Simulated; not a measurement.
**Where Ge_Ga puts its levels in the gap of GaBO3 (R-3c)**

Aim: at which Fermi levels does Ge_Ga in GaBO3 (R-3c) change its charge? The model is a cell of 80 host atoms with 1 Ga taken out and 1 Ge put in.

Main program and level: unnamed code; place-levels on PBEsol runs: charge-transition levels and formation energies with image-charge correction and potential alignment at the atomic sites.

Report form: the programs' logs are mostly left out.

**1. The structure**

The cell holds 80 atoms: 15 Ga, 16 B, 48 O and 1 Ge. Cell: a = 10.832 Å, b = 10.832 Å, c = 10.832 Å, α = 50.1°, β = 50.1°, γ = 50.1°. It derives from GaBO3 (space group R-3c). Nearest the centre at fractional (0.500, 0.500, 0.500): Ge72 at 0.00 Å, O46 at 1.99 Å, O38 at 1.99 Å, O59 at 1.99 Å, O70 at 1.99 Å, O15 at 1.99 Å, O27 at 1.99 Å, B63 at 2.90 Å.

Coordinates:

Known beforehand: the electronic dielectric constant, (3.90, 3.90, 3.48), and the static one, (10.39, 10.39, 11.08), from a response run on this crystal (DFPT, PBEsol) at that run's own cell.

The cell's shortest repeat is 9.2 Å.

**2. The runs of each charge state**

A transition level is the Fermi level at which two charge states cost the same, so each charge needs its own total energy, at its own relaxed structure.

Random displacements of about 0.05 Å break the site symmetry at the start, so that the relaxation can reach a distorted minimum if there is one. Forces are taken at one point at (¼, ¼, ¼). The cell holds 1 electron fewer than the neutral one, with a uniform background that keeps it neutral on the whole.

The sampling was tested on the host first: at the k-points planned (1x1x1 shifted 0.25 0.25 0.25) its energy lies 0.011 eV an atom from the dense-mesh value, under the bound of 0.02 eV set for this test; that bounds the host's error, not the defect's.

One state's input; the others differ in charge, spin, start and seed, and in occupations where the table says so.

Input file qp1.relax/input.yaml:

```yaml
crystal:
  lattice:
    - [2.29245231, 1.32354796, 4.72492267]
    - [-2.29245231, 1.32354796, 4.72492267]
    - [0.0, -2.64709591, 4.72492267]
  atoms:
    - { symbol: Ga, position: [0.5, 0.5, 0.5] }
    - { symbol: Ga, position: [0.0, 0.0, 0.0] }
    - { symbol: B, position: [0.25, 0.25, 0.25] }
    - { symbol: B, position: [0.75, 0.75, 0.75] }
    - { symbol: O, position: [0.94892307, 0.55107693, 0.25] }
    - { symbol: O, position: [0.25, 0.94892307, 0.55107693] }
    - { symbol: O, position: [0.55107693, 0.25, 0.94892307] }
    - { symbol: O, position: [0.75, 0.05107693, 0.44892307] }
    - { symbol: O, position: [0.44892307, 0.75, 0.05107693] }
    - { symbol: O, position: [0.05107693, 0.44892307, 0.75] }
  supercell: [2, 2, 2]
  defects: [{ substitution: { at: 71, symbol: Ge } }]
total_charge: 1
basis:
  ecutwfc: 420
  xc_grid: 2
hamiltonian:
  xc: pbesol
kpoints:
  mp_grid: { grid: [1, 1, 1], shift: [0.25, 0.25, 0.25] }
scf:
  occupations: { method: fixed }
  max_iter: 80
output:
  forces: true
  charged_corrections: { epsilon: [3.9, 3.9, 3.48], static_epsilon: [10.39, 10.39, 11.08] }
relax:
  f_tol: 0.02
  max_steps: 80
  random_displacement: { amplitude: 0.05, seed: 3806 }
checkpoint:
  write: "../qp1.relax.run"
  compress: false
  write_wavefunctions: true
  write_every: 100000
```

Started as:

```
$ dft run input.yaml --threads 4 --pin off --max-ram 7536MiB --backend cpu --events-out ev --progress --plain --runs-dir out
```

Defect states can disperse in a cell of this size, so the energy is taken again at a 2×2×2 shifted mesh, on the relaxed structure.

The run of this state that the levels use, under PBEsol:

Input file qp1.point/input.yaml:

```yaml
crystal:
  checkpoint: "../qp1.relax.run"
  host: checkpoint
total_charge: 1
basis:
  ecutwfc: 420
  xc_grid: 2
hamiltonian:
  xc: pbesol
kpoints:
  mp_grid: { grid: [2, 2, 2], shift: [0.5, 0.5, 0.5] }
scf:
  occupations: { method: fermi_dirac, width: 0.01 }
  max_iter: 80
output:
  forces: true
  eigenvalues: true
  charged_corrections:
    epsilon: [3.9, 3.9, 3.48]
    static_epsilon: [10.39, 10.39, 11.08]
    defect_position: [0.5, 0.5, 0.5]
  eigenstates: { localisation: true }
  populations: true
  band_densities: [{ bands: [v1, v1] }, { bands: [c1, c1] }]
  write_density: true
  write_potential: true
  volumetric_format: npy
  elf: true
checkpoint:
  read: "../qp1.relax.run"
  write: "../qp1.point.run"
  compress: false
  write_wavefunctions: false
  write_every: 100000
```

Relaxations under PBEsol at one point at (¼, ¼, ¼); times on 4 threads of Arm Neoverse V2, shared host:

| charge | moment (μB) | occupations | outcome | steps | largest displacement against the far atoms (Å) | time |
| --- | --- | --- | --- | --- | --- | --- |
| 0 | 1 | fixed | converged | 5 | 0.06 | 1.8 min |
| +1 | 0 | fixed | converged | 5 | 0.08 | 55 s |

Single points under PBEsol at a 2×2×2 shifted mesh; times on 4 threads of Arm Neoverse V2, shared host:

| charge | moment (μB) | occupations | outcome | time |
| --- | --- | --- | --- | --- |
| 0 | 1 | fermi-dirac | converged | 2.9 min |
| +1 | 0 | fermi-dirac | converged | 71 s |

Distances (Å) from Ge72 to the nearest atoms after relaxation with PBEsol:

| charge | moment (μB) | 1. | 2. | 3. | 4. | 5. | 6. |
| --- | --- | --- | --- | --- | --- | --- | --- |
| 0 | 1 | O 2.05 | O 2.05 | O 2.05 | O 2.05 | O 2.05 | O 2.05 |
| +1 | 0 | O 1.92 | O 1.92 | O 1.92 | O 1.92 | O 1.92 | O 1.92 |

**3. Levels against the band edges, PBEsol**

A charged cell interacts with its images and the background, and its potential has another zero than the host's. place-levels removes the first by a point-charge model, screened by the static dielectric constant since the ions have relaxed around the charge, and the second by comparing potentials at atoms far from the defect.

The host is a run of the defect-free crystal in the same cutoffs, grids and k-points, so that basis and sampling errors cancel in part in the differences. Its band edges come from a run of the primitive cell that searches the zone for them. Chemical potentials are energies per atom of Ga (alpha-Ga (Cmce)) and Ge (diamond), run with the same functional and cutoff.

Input file levels.point.yaml:

```yaml
host:
  run: host.point.run
  levels_from: { run: edges.point.run }
states: [q0_M1.point.run, qp1.point.run]
geometry_from:
  q0_M1.point.run: q0_M1.relax.run
  qp1.point.run: qp1.relax.run
  host.point.run: host.relax.run
chemical_potentials:
  Ga:
    energy: -3743.200989
    dataset: "<sha256 of the dataset>"
  Ge:
    energy: -4253.496485
    dataset: <sha256 of the dataset>
epsilon: [3.9, 3.9, 3.48]
static_epsilon: [10.39, 10.39, 11.08]
vertical:
  - { from: qp1.point.run, to: qp1.point_neutral.run }
```

Started as:

```
$ dft place-levels levels.point.yaml -- --threads 4 --pin off --max-ram 7536MiB
```

It took 0.21 s on 4 threads of Arm Neoverse V2, shared host.

Under PBEsol the gap is 4.17 eV, (+1/0) 3.51 eV.

Levels between the charges placed, in eV above the valence top:

|  | gap (eV) | (+1/0) |
| --- | --- | --- |
| PBEsol | 4.17 | 3.51 |

Corrections by state:

| charge | moment (μB) | image terms and alignment (eV) | band filling (eV) | ε used | over the lowest of its charge, as the program ranks them, band filling apart (eV) |
| --- | --- | --- | --- | --- | --- |
| +1 | 0.0 | 0.238 | - | principal values (10.39, 10.39, 11.08) | 0.000 |
| 0 | 1.0 | 0.000 | - | - | 0.000 |

The charged structures listed were also run neutral, and place-levels reads from each pair, by the potential or the spins, how wide the charge is by which they differ; that can be the carrier of either run.

| charge | rms radius (Å) | spread where it is widest against the cell (Å) | wide from (Å) | reading |
| --- | --- | --- | --- | --- |
| +1 | 3.4 | 1.95 | 1.32 | wide |

The neutral runs of these pairs need not share the spin of the lowest neutral state, and very wide values only mean spread over the cell.

From the program's caveats on the states, each cut to its opening words:

- charge +1: it parts from the run at its places by a charge that spreads by about 1.9 Å along one vector (1.3 Å or more is wide), by its potential at epsilon [3.9, 3.9, [...]

Chemical potentials of the elements' reference phases, run alike. Formation energies (elemental references), with the Fermi level at the valence top and at the conduction bottom (gap 4.17 eV):

| charge | at valence top (eV) | at conduction bottom (eV) | correction included (eV) |
| --- | --- | --- | --- |
| +1 | -0.81 | 3.36 | 0.24 |
| 0 | 2.70 | 2.70 | 0.00 |

(Fermi level (eV), lowest formation energy (eV)): (0.00, -0.81), (0.38, -0.43), (0.76, -0.05), (1.14, 0.33), (1.51, 0.71), (1.89, 1.08), (2.27, 1.47), (2.65, 1.84), (3.03, 2.22), (3.41, 2.60), (3.79, 2.70), (4.17, 2.70)

**4. Effect of the sampling**

The relaxations' own energies give the levels at their sampling, for comparison.

Input file levels.relax_mesh.yaml:

```yaml
host:
  run: host.relax.run
  levels_from: { run: edges.relax.run }
states: [q0_M1.relax.run, qp1.relax.run]
chemical_potentials:
  Ga:
    energy: -3743.200989
    dataset: "<sha256 of the dataset>"
  Ge:
    energy: -4253.496485
    dataset: <sha256 of the dataset>
```

Started as:

```
$ dft place-levels levels.relax_mesh.yaml -- --threads 4 --pin off --max-ram 7536MiB
```

Wall time 0.1 s (4 threads).

Levels between neighbouring charges, in eV above the valence top:

|  | gap (eV) | (+1/0) |
| --- | --- | --- |
| one point at (¼, ¼, ¼) | 4.17 | 3.37 |
| a 2×2×2 shifted mesh | 4.17 | 3.51 |

Going from one point at (¼, ¼, ¼) to a 2×2×2 shifted mesh moves the levels that carry no band-filling term by up to 0.14 eV and formation energies against the elements by up to 0.13 eV.

**5. Levels against the band edges, LDA**

LDA on the same structure is run to see how far the result rests on the functional, though not on the errors that semilocal functionals share; the sampling changes too, to one point at (¼, ¼, ¼), so differences hold both changes.

Input file qp1.lda/input.yaml:

```yaml
crystal:
  checkpoint: "../qp1.relax.run"
  host: checkpoint
total_charge: 1
basis:
  ecutwfc: 420
  xc_grid: 2
hamiltonian:
  xc: lda
kpoints:
  mp_grid: { grid: [1, 1, 1], shift: [0.25, 0.25, 0.25] }
scf:
  occupations: { method: fermi_dirac, width: 0.01 }
  max_iter: 80
output:
  forces: true
  eigenvalues: true
  charged_corrections:
    epsilon: [3.9, 3.9, 3.48]
    static_epsilon: [10.39, 10.39, 11.08]
    defect_position: [0.5, 0.5, 0.5]
checkpoint:
  write: "../qp1.lda.run"
  compress: false
  write_wavefunctions: false
  write_every: 100000
```

Run time: 17 s. Hardware: 4 threads; peak memory 1.5 GiB; 65 s of CPU time.

Input file levels.lda.yaml:

```yaml
host:
  run: host.lda.run
  levels_from: { run: edges.lda.run }
states: [q0_M1.lda.run, qp1.lda.run]
geometry_from:
  q0_M1.lda.run: q0_M1.relax.run
  qp1.lda.run: qp1.relax.run
  host.lda.run: host.relax.run
chemical_potentials:
  Ga:
    energy: -3706.979662
    dataset: "<sha256 of the dataset>"
  Ge:
    energy: -4215.719572
    dataset: <sha256 of the dataset>
```

Started as:

```
$ dft place-levels levels.lda.yaml -- --threads 4 --pin off --max-ram 7536MiB
```

Elapsed: 0.15 s, on 4 threads.

Under LDA the gap is 4.16 eV, (+1/0) 3.29 eV.

**6. Cost and result**

Levels between neighbouring charges, in eV above each run's own valence top:

|  | gap (eV) | (+1/0) | CPU time a state at this stage (restarts are quicker than cold starts) |
| --- | --- | --- | --- |
| PBEsol, 2×2×2 shifted mesh | 4.17 | 3.51 | 8.1 min |
| LDA on PBEsol structures, (¼, ¼, ¼) | 4.16 | 3.29 | 1.8 min |

**7. Outcome**

```
gap of the host                                                             : 4.17 eV (PBEsol)
level (plus 1/0)                                                            : 3.51 eV above the valence top
lowest of the charges placed, just above the valence top (0.02 eV)          : +1
lowest of the charges placed, just below the conduction bottom (0.02 eV)    : 0
lowest formation energy at mid-gap of the charges run, elemental references : 1.28 eV
```

Of the charges placed (0 and +1), the lowest changes at 3.51 eV (+1/0) above the valence top, in a gap of 4.17 eV. Charges above +1 and below 0 were not placed, so these runs say nothing of levels that involve them. States placed: +1 at 0 μB; 0 at 1 μB. Other spin states or structures, where not listed, weren't placed. Ge is taken at its element; compounds, which aren't counted here, bound the chemical potentials and would shift these formation energies. Going from one point at (¼, ¼, ¼) to a 2×2×2 shifted mesh moves the levels that carry no band-filling term by up to 0.14 eV and formation energies against the elements by up to 0.13 eV. Limits: PBEsol makes the gap too small and tends to spread out bound carriers; where a gas molecule sets a chemical potential or the host's formation energy, its binding is uncorrected; force components of up to 0.20 eV/Å remain in a run at the final settings.

[Logs are printed without paths, hosts, clocks, repeated set-up lines and the standing remarks that a program may print on its own settings, such as how far it seeks lower states.]

[Hosts, paths, dates, database ids (printed as entryN), source tags and the programs' standing remarks are cut or masked in the printed files.]

[Where a table of states has a column of steps, it counts the stored structures, which are thinned; the runs took as many ionic steps or more.]

[A defect's name tells the site on which it was built; relaxed atoms can leave that site.]

[For some hosts the program warned that the k-mesh of the response run may be too coarse for force constants and the static dielectric constant; such warnings are not shown here.]
